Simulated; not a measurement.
# Si (Fd-3m): Fe_i (tetrahedral), q = +1, part 2 of 2

How does the lattice of Si (Fd-3m) respond to Fe_i (tetrahedral) at charge +1, and which states lie at the filling edge? The model is a cell of 64 host atoms with 1 Fe put in.

Plane-wave PAW DFT, r2SCAN+U (5 eV); relaxation and single points of a defect supercell at fixed charge in a uniform background.

So far: The starting structure; Geometry, r2SCAN+U (5 eV).

**3. Single point on the relaxed structure**

Level of this step: plane-wave PAW DFT, r2SCAN+U; single point of a charged defect supercell on the structure relaxed with r2SCAN+U.

Defect states can disperse in a cell of this size, so the energy is taken again at a 2×2×2 shifted mesh, on the relaxed structure. This run also reports how far each state near the gap is spread, and the spin density at the nuclei.

The sampling is now a 2×2×2 shifted mesh.

Contents of qp1_M3.point/input.yaml:

```yaml
crystal:
  checkpoint: "../qp1_M3.relax_smeared.run"
  host: checkpoint
total_charge: 1
basis:
  ecutwfc: 500
  xc_grid: 2
hamiltonian:
  xc: r2scan
  hubbard: { sites: [{ species: Fe, l: d, u_eff: 5.0 }] }
kpoints:
  mp_grid: { grid: [2, 2, 2], shift: [0.5, 0.5, 0.5] }
magnetization:
  spin_polarized: true
  initial_magnetization: 3
  spin_locking: { lock_magnetization: hard }
scf:
  occupations: { method: fermi_dirac, width: 0.01 }
  max_iter: 60
output:
  forces: true
  eigenvalues: true
  charged_corrections:
    epsilon: 13.32
    static_epsilon: 13.32
    defect_position: [0.5, 0.5, 0.750332]
  eigenstates: { localisation: true }
  populations: true
  efg: {}
  band_densities: [{ bands: [v1, v1] }, { bands: [c1, c1] }]
  write_density: true
  write_potential: true
  volumetric_format: npy
  elf: true
checkpoint:
  read: "../qp1_M3.relax_smeared.run"
  write: "../qp1_M3.point.run"
  compress: false
  write_wavefunctions: false
  write_every: 100000
```

The run is started by

```
$ dft run input.yaml --threads 4 --pin off --max-ram 8478MiB --backend cpu --events-out ev --progress --plain --runs-dir out
```

Numbers of over 12 decimals in the logs are rounded to 6 here.

What it wrote:

```text
[...]
crystal.checkpoint: the structure is that of <dir>, a `relax` run, at its step 8: its result, under r2scan at a charge of 1 e; 65 atoms read, 1 with a starting moment; crystal.structure_sha256 for this input is
[...]
Crystal: 65 atoms, lattice volume = 1290.932 Å³
Basis set: ecut = 500 eV, 32795 PW (Γ), exchange–correlation on 160×160×160 points (8 copies of the dense FFT grid, shifted against one another)
Bands: 202, of which v1, the nominal top of the filled ones, is band 136 counted from 1 (135 counted from 0)
Symmetry: 1 space group operations
[...]
k-points: 4 of 8 (time reversal used)
[...]
Stability of the state it starts from, as read at its close in the collinear treatment: not read, because the mixer in use, unlike msr1, does not test its closes by its own steps (another_mixer); its run was given moments
Starting moments: Σ|m| = 3 μB on 1 of 65 sites; this step starts from the density that it was given
[...]
SCF iter  13: F=-45389.304591 eV  HF=-45389.304591 eV  |F-HF|=1.42e-8  |Δ(HF+E_count)|=   1.12e-8  Δρ=8.82e-7 (↑7.41e-7 ↓8.82e-7)  dr2=2.22e-8  dr2_τ=1.02e-10  dr2_m=1.12e-9  M=3.000 μB ∫|m|=3.476 μB  ethr=2.98e-11  ⟨swp⟩=8.4  Hψ=9862  notcnv=0
SCF 1 converged in 13 iterations: F = -45389.304591 eV  dr2 = 2.22e-8
[...]
SCF iter   2: F=-45389.304591 eV  HF=-45389.304591 eV  |F-HF|=6.56e-8  |Δ(HF+E_count)|=   5.60e-8  Δρ=9.14e-7 (↑6.91e-7 ↓9.14e-7)  dr2=8.77e-8  dr2_τ=1.15e-10  dr2_m=1.74e-9  M=3.000 μB ∫|m|=3.476 μB  ethr=8.19e-12  ⟨swp⟩=1.0  Hψ=5672  notcnv=0
SCF 2 converged in 2 iterations: F = -45389.304591 eV  dr2 = 8.77e-8
WARN: the run takes no state from an SCF along what the orbitals of the run's state read of its open shells (or to have them read: on a GPU, or by another smearing), with the run's symmetry operations kept: the memory left no room for the minimisation of its [...]
this state was not tested for a lower state beside it, because the mixer in use, unlike msr1, does not test its closes by its own steps (another_mixer; see scf.mixing.algorithm and scf.lower_state_search)
SCF converged after 13 iterations
Magnetization: 3.0000 μB (137.0000 up, 134.0000 down)
Absolute magnetization: 3.4796 μB (∫|ρ↑−ρ↓|, with the PAW one-centre terms)
[...]
Per-site moments (μB) at R_I (Å): [(4.756154969337824e-5, 0.970739), (4.3390340141386014e-5, 0.970747), (4.738061119536265e-5, 0.970757), [... 62 left out ...]
Free energy (F): -45389.304591 eV
[...]
Internal energy: -45389.304591 eV  (E = F + TS)
E sigma→0 (E₀):  -45389.304591 eV
Fermi energy:    6.622894 (↑ 6.609791, ↓ 6.632839) eV
[...]
--- Forces (eV/Å), atoms counted from 1 ---
  atom   1  Si     0.00015655    -0.00099620    -0.01432807
  atom   2  Si    -0.00072786     0.01494803     0.00042804
  [... 13 atoms left out ...]
  atom  16  Si    -0.03909744    -0.03610682    -0.05969625
  [... 10 atoms left out ...]
  atom  27  Si     0.05312724     0.00212919    -0.00412679
  [... 3 atoms left out ...]
  atom  31  Si    -0.03622691     0.06172879     0.03563605
  [... 10 atoms left out ...]
  atom  42  Si     0.00260417     0.05268715    -0.00277261
  [... 3 atoms left out ...]
  atom  46  Si     0.05901574    -0.03713307     0.03850483
  [... 10 atoms left out ...]
  atom  57  Si    -0.01422535    -0.01439456    -0.01666156
  atom  58  Si    -0.01366783     0.01878486     0.01418240
  atom  59  Si     0.01734077    -0.01408631     0.01452416
  [... 1 atom left out ...]
  atom  61  Si     0.04282124     0.04630428    -0.04170340
  [... 3 atoms left out ...]
  atom  65  Fe    -0.01260223    -0.01701575     0.01156235
  max |Σ_I F_I| component: 8.52e-3 eV/Å
--- PAW observables at the nuclei: V_zz in 10²¹ V/m², potentials from the cell's mean, atoms counted from 1 ---
  [... 30 lines on atoms farther from the defect left out ...]
  atom  16  Si V_zz =    -1.986888   η = 0.3252   by run symmetry: allowed
            electrostatic potential = -1357.741760 V   contact ρ = 12788.570359 e/Å³   contact ρ_s (e/Å³): all electrons +0.077433, valence +0.067581
  [... 20 lines on atoms farther from the defect left out ...]
  atom  27  Si V_zz =    -0.982310   η = 0.9859   by run symmetry: allowed
[...]
atom  31  Si V_zz =    -2.001993   η = 0.3332   by run symmetry: allowed
[...]
atom  42  Si V_zz =    -0.980957   η = 0.9874   by run symmetry: allowed
[...]
atom  46  Si V_zz =    -1.989742   η = 0.3247   by run symmetry: allowed
[...]
atom  57  Si V_zz =    -0.998880   η = 0.4576   by run symmetry: allowed
[...]
atom  58  Si V_zz =    -0.999393   η = 0.4428   by run symmetry: allowed
[...]
atom  59  Si V_zz =    -0.998850   η = 0.4572   by run symmetry: allowed
[...]
atom  61  Si V_zz =    -2.220163   η = 0.0060   by run symmetry: allowed
[...]
atom  65  Fe V_zz =    +4.194647   η = 0.0105   by run symmetry: allowed
[...]
--- Charged-cell corrections in eV (Makov–Payne, q = +1.000 e, ε = 13.320) ---
[...]
E_corr1          = +0.140849  (monopole, q²α_M/2εL)
[...]
--- Band table (eV; the first three rows and the last of 8) ---
[...]
[... further k-points left out ...]
Occupation matrices written to <dir>
--- Löwdin populations: 65 sites ---
  site symbol       q [e]    m [muB]
     0     Si      3.9492     0.0002
     1     Si      3.9492     0.0002
  [... 13 atoms left out ...]
    15     Si      4.0073     0.0489
  [... 10 atoms left out ...]
    26     Si      4.0009    -0.0334
  [... 3 atoms left out ...]
    30     Si      4.0070     0.0487
  [... 10 atoms left out ...]
    41     Si      4.0007    -0.0333
  [... 3 atoms left out ...]
    45     Si      4.0073     0.0489
  [... 10 atoms left out ...]
    56     Si      3.9886     0.0056
    57     Si      3.9888     0.0064
    58     Si      3.9887     0.0057
  [... 1 atom left out ...]
    60     Si      4.0124     0.0087
  [... 3 atoms left out ...]
    64     Fe     15.2157     2.8726
  spilling = 0.009783 (of n_electrons = 271.000000)
--- Band densities, each state counted as filled ---
  window                                       electrons  max residual (eV)  cut levels
  bands: [v1, v1]                    1.000000 + 1.000000             3.8e-4           2
  bands: [c1, c1]                    1.000000 + 1.000000             3.8e-4           2
```

Run time: 11 min. Hardware: 4 threads of Arm Neoverse V2, shared host; peak memory 7.4 GiB; 38 min of CPU time.

Under r2SCAN+U (5 eV) at a 2×2×2 shifted mesh the largest force component on this structure is 0.06 eV/Å.

From eigenstates.tsv, first k-point; energies on the run's zero. The participation number counts the atoms that a state is spread over, of 65; bands count from 0.

```
spin  band  energy (eV)  occupation  participation  largest share on  share
down   128        5.245        1.00           37.0              Fe65   0.09
down   129        5.436        1.00           54.0              Fe65   0.05
down   130        5.460        1.00           58.1               Si4   0.03
down   131        5.469        1.00           55.3              Fe65   0.04
down   132        5.935        1.00           64.3              Si56   0.02
down   133        6.020        1.00           60.8              Fe65   0.04
down   134        7.304        0.00           59.9              Fe65   0.04
down   135        7.334        0.00           60.3              Fe65   0.04
down   136        7.411        0.00           63.2              Si31   0.02
down   137        7.712        0.00           58.3              Fe65   0.05
down   138        7.800        0.00           61.4              Fe65   0.03
  up   131        5.186        1.00           61.5              Fe65   0.03
  up   132        5.457        1.00           55.1              Si60   0.02
  up   133        5.522        1.00           55.1              Si16   0.03
  up   134        5.523        1.00           55.5              Si16   0.03
  up   135        5.982        1.00           64.6              Si61   0.02
  up   136        5.987        1.00           64.6              Si18   0.02
  up   137        7.231        0.00           50.8              Fe65   0.07
  up   138        7.391        0.00           64.4              Si61   0.02
  up   139        7.401        0.00           64.2              Si31   0.02
  up   140        7.739        0.00           60.7              Fe65   0.03
  up   141        7.843        0.00           64.4              Si16   0.02
```

Under r2SCAN+U (5 eV) at the first k-point of a 2×2×2 shifted mesh, the highest filled state is spin down, spread over 61 of 65 atoms, and the lowest empty one, 1.21 eV above it, is spin up, spread over 51 of 65 atoms.

Valence electrons by atom (Löwdin), nearest atoms first, with the excess over far atoms of the same element, which can also hold differences between inequivalent host sites (the log counts sites from 0):

```
atom  distance from the centre (Å)  electrons  excess
Fe65                          0.04     15.216       -
Si16                          2.41      4.007   0.059
Si46                          2.41      4.007   0.059
Si31                          2.42      4.007   0.058
Si61                          2.51      4.012   0.064
Si57                          2.73      3.989   0.040
Si58                          2.73      3.989   0.040
Si59                          2.73      3.989   0.040
```

The largest moments in the atoms' spheres: Fe65 2.72, Si16 0.01, Si46 0.01, Si31 0.01, Si27 -0.01, Si49 -0.01 μB.

Isotropic hyperfine couplings from the contact spin densities (Fermi contact term with core polarisation, no dipolar part), the largest:

```
atom  isotope  distance from the centre (Å)  contact spin density (e/Å³)  A (MHz)
Fe65     57Fe                          0.04                        -1.44    -10.3
Si61     29Si                          2.51                       -0.147      6.5
Si60     29Si                          4.84                        0.139     -6.1
Si57     29Si                          2.73                       0.0810     -3.6
Si59     29Si                          2.73                       0.0808     -3.5
Si58     29Si                          2.73                       0.0803     -3.5
Si16     29Si                          2.41                       0.0774     -3.4
Si46     29Si                          2.41                       0.0772     -3.4
Si31     29Si                          2.42                       0.0754     -3.3
Si14     29Si                          4.54                       0.0652     -2.9
```

Spin density in the ac plane at fractional y = 0.500, through the centre, with atoms of Si and Fe within 0.45 Å of it.

Values in e/Å³, 13 rows by 16 columns, each cell a mean:
```
0.0 0.0 0.0 0.0 0.0 0.0 0.0 0.0 0.0 0.0 0.0 0.0 0.0 0.0 0.0 0.0
0.0 0.0 0.0 0.0 0.0 0.0 0.0 0.0 0.0 0.0 0.0 0.0 0.0 0.0 0.0 0.0
0.0 0.0 0.0 0.0 0.0 0.0 0.0 0.7 1.3 0.1 0.0 0.0 0.0 0.0 0.0 0.0
0.0 0.0 0.0 0.0 0.0 0.0 0.1 1.3 2.3 0.2 0.0 0.0 0.0 0.0 0.0 0.0
0.0 0.0 0.0 0.0 0.0 0.0 0.0 0.1 0.1 0.0 0.0 0.0 0.0 0.0 0.0 0.0
0.0 0.0 0.0 0.0 0.0 0.0 0.0 0.0 0.0 0.0 0.0 0.0 0.0 0.0 0.0 0.0
0.0 0.0 0.0 0.0 0.0 0.0 0.0 0.0 0.0 0.0 0.0 0.0 0.0 0.0 0.0 0.0
0.0 0.0 0.0 0.0 0.0 0.0 0.0 0.0 0.0 0.0 0.0 0.0 0.0 0.0 0.0 0.0
0.0 0.0 0.0 0.0 0.0 0.0 0.0 0.0 0.0 0.0 0.0 0.0 0.0 0.0 0.0 0.0
0.0 0.0 0.0 0.0 0.0 0.0 0.0 0.0 0.0 0.0 0.0 0.0 0.0 0.0 0.0 0.0
0.0 0.0 0.0 0.0 0.0 0.0 0.0 0.0 0.0 0.0 0.0 0.0 0.0 0.0 0.0 0.0
0.0 0.0 0.0 0.0 0.0 0.0 0.0 0.0 0.0 0.0 0.0 0.0 0.0 0.0 0.0 0.0
0.0 0.0 0.0 0.0 0.0 0.0 0.0 0.0 0.0 0.0 0.0 0.0 0.0 0.0 0.0 0.0
```
Columns run along a (10.9 Å), rows up along c (10.9 Å). Atoms in or near the plane, at fractional coordinates: Si at (0.00, 0.00), Si at (0.25, 0.25), Si at (0.00, 0.50), Si at (0.24, 0.75), Si at (0.50, 0.01), Si at (0.75, 0.25), Si at (0.50, 0.50), Si at (0.75, 0.75), Fe at (0.50, 0.75).

ELF in the ac plane at fractional y = 0.500, through the centre, with atoms of Si and Fe within 0.45 Å of it. It is the smooth field of the valence electrons, not physical close to the nuclei.

Ten even steps from '_' (0.01) to '@' (0.79), each cell a mean:
```
--++%%%%++..________::++%%%%++--==##%%**--__________--**%%##==
##@@@@%%++::......::--++##@@%%####@@%%**--::......::==##@@@@%%
######**++++++++++++++++++****++++****++==++====++++++**##%%##
::----++##@@@@%%%%%%%%**==--::....::--++##%%%%%%%%@@%%**==--::
____..==%%@@%%++++%%%%**--::==++==::..==%%@@##++##@@@@**::..__
____..--####====--++%%**::::**@@@@==..--####--==--**%%++::____
____..==##%%**----**%%**::..++%%%%++..--####==--==##%%++::____
....::==%%@@@@%%##@@%%**--....::--::::==##%%%%##%%@@@@**--::..
==++++++**##%%######**++++==--------====++**######%%##++++++++
%%%%@@##++==----::----==**%%%%########++------------==**%%@@%%
++##@@%%++::________::==##@@##++++%%%%**--..______..--##@@@@**
====####==..________..==####====--++%%**--__________::**%%**--
--++%%%%++..________..++%%@@++--==##@@##--..________--**%%##==
##@@@@%%++--........--++%%@@@@####@@@@##==::......::==##@@@@%%
**####****++++++++++++++**####**######**++++++==++++++**######
::--==++##@@@@%%%%@@@@##++----::::--==**%%@@%%%%%%@@%%**==----
____::==%%@@%%++++%%@@%%==..______..--**@@@@##++##@@@@**--..__
____..--##%%++----==%%##==..________::++%%##--==--**%%++::____
____..--##%%**----**%%##==..________::++%%%%==--==%%%%**::____
....::==##@@@@####@@@@##==::........--**@@@@%%##%%@@@@**--::..
==++++++**############**++++++++++++++++##############******++
%%%%@@##++==--::::----++##@@@@##%%@@%%**==----::----==**%%@@%%
++##@@%%++::..______::++%%@@##==++@@@@##--..______..--##@@@@**
====####==..________..++%%##====--++%%**--__________::**%%**--
```
Columns run along a (10.9 Å), rows up along c (10.9 Å). Atoms in or near the plane, at fractional coordinates: Si at (0.00, 0.00), Si at (0.25, 0.25), Si at (0.00, 0.50), Si at (0.24, 0.75), Si at (0.50, 0.01), Si at (0.75, 0.25), Si at (0.50, 0.50), Si at (0.75, 0.75), Fe at (0.50, 0.75).

Valence density in the ac plane at fractional y = 0.500, through the centre, with atoms of Si and Fe within 0.45 Å of it. It is the smooth field of the valence electrons, not physical close to the nuclei.

Values in e/Å³, 13 rows by 16 columns, each cell a mean:
```
 0  0  0  0  0  0  0  0  0  0  0  0  0  0  0  0
 0  0  0  0  0  0  0  0  0  0  0  0  0  0  0  0
 0  0  0  0  0  0  0  4  6  0  0  0  0  0  0  0
 0  0  0  0  0  0  0  7 12  1  0  0  0  0  0  0
 0  0  0  0  0  0  0  0  0  0  0  0  0  0  0  0
 0  0  0  0  0  0  0  0  0  0  0  0  0  0  0  0
 0  0  0  0  0  0  0  0  0  0  0  0  0  0  0  0
 0  0  0  0  0  0  0  0  0  0  0  0  0  0  0  0
 0  0  0  0  0  0  0  0  0  0  0  0  0  0  0  0
 0  0  0  0  0  0  0  0  0  0  0  0  0  0  0  0
 0  0  0  0  0  0  0  0  0  0  0  0  0  0  0  0
 0  0  0  0  0  0  0  0  0  0  0  0  0  0  0  0
 0  0  0  0  0  0  0  0  0  0  0  0  0  0  0  0
```
Columns run along a (10.9 Å), rows up along c (10.9 Å). Atoms in or near the plane, at fractional coordinates: Si at (0.00, 0.00), Si at (0.25, 0.25), Si at (0.00, 0.50), Si at (0.24, 0.75), Si at (0.50, 0.01), Si at (0.75, 0.25), Si at (0.50, 0.50), Si at (0.75, 0.75), Fe at (0.50, 0.75).

From the caveats of place-levels on the r2SCAN+U (5 eV) run of this state at a 2×2×2 shifted mesh, each cut to its opening words:

- charge +1 (3 μB): flagged: look outside group
- charge +1 (3 μB): flagged: stability check not made

**4. Summary of results**

| Quantity | Value |
| --- | --- |
| charge | +1 |
| total moment | 3.00 μB, locked in the input |
| energy gained in the first finished relaxation of this state as set up | 1.46 eV, from the start as set up |
| largest displacement from the places given at the start | 0.15 Å |
| neighbours of Fe65 | Si 2.43, Si 2.43, Si 2.43, Si 2.47, Si 2.70, Si 2.71, Si 2.71 Å |
| correction by place-levels, image charge and alignment (r2SCAN+U (5 eV)) | 0.33 eV |
| highest filled state at the first k-point | spin down, spread over 61 of 65 atoms |
| lowest empty state at the first k-point | 1.21 eV above it, spin up, spread over 51 of 65 atoms |
| largest moment in an atom's sphere | 2.72 μB on Fe65 |
| largest contact hyperfine coupling | -10.3 MHz (57Fe, Fe65) |

What this shows: At charge +1 the cell relaxes by 1.46 eV from its start (a figure that depends in part on that start) in its first finished relaxation; after the last one (r2SCAN+U (5 eV)) atoms stand up to 0.15 Å from the places given at the start; at the first k-point the highest filled state is spread over 61 of 65 atoms and the lowest empty one lies 1.21 eV above it. place-levels (r2SCAN+U) holds charge +1 at 3 μB, and puts (+1/0) at 0.93 eV above the valence top, with a gap of 0.77 eV. The energy fell by 1.463 eV from the randomly displaced start; against the sites as typed, Si61 ends farthest off, by 0.15 Å, once the mean shift is taken out. Against a neutral run at the same places, place-levels reads the difference in charge as narrow (1.27 Å where it is widest against the cell, wide from 1.89 Å); the carrier so read can be that of either run. What this leaves open: the impurity's levels and spin depend on the U chosen (Fe d 5.0 eV).

[Logs are printed without paths, hosts, clocks, repeated set-up lines and the standing remarks that a program may print on its own settings, such as how far it seeks lower states.]

[Hosts, paths, dates, database ids (printed as entryN), source tags and the programs' standing remarks are cut or masked in the printed files.]

[A defect's name tells the site on which it was built; relaxed atoms can leave that site.]

[For some hosts the program warned that the k-mesh of the response run may be too coarse for force constants and the static dielectric constant; such warnings are not shown here.]
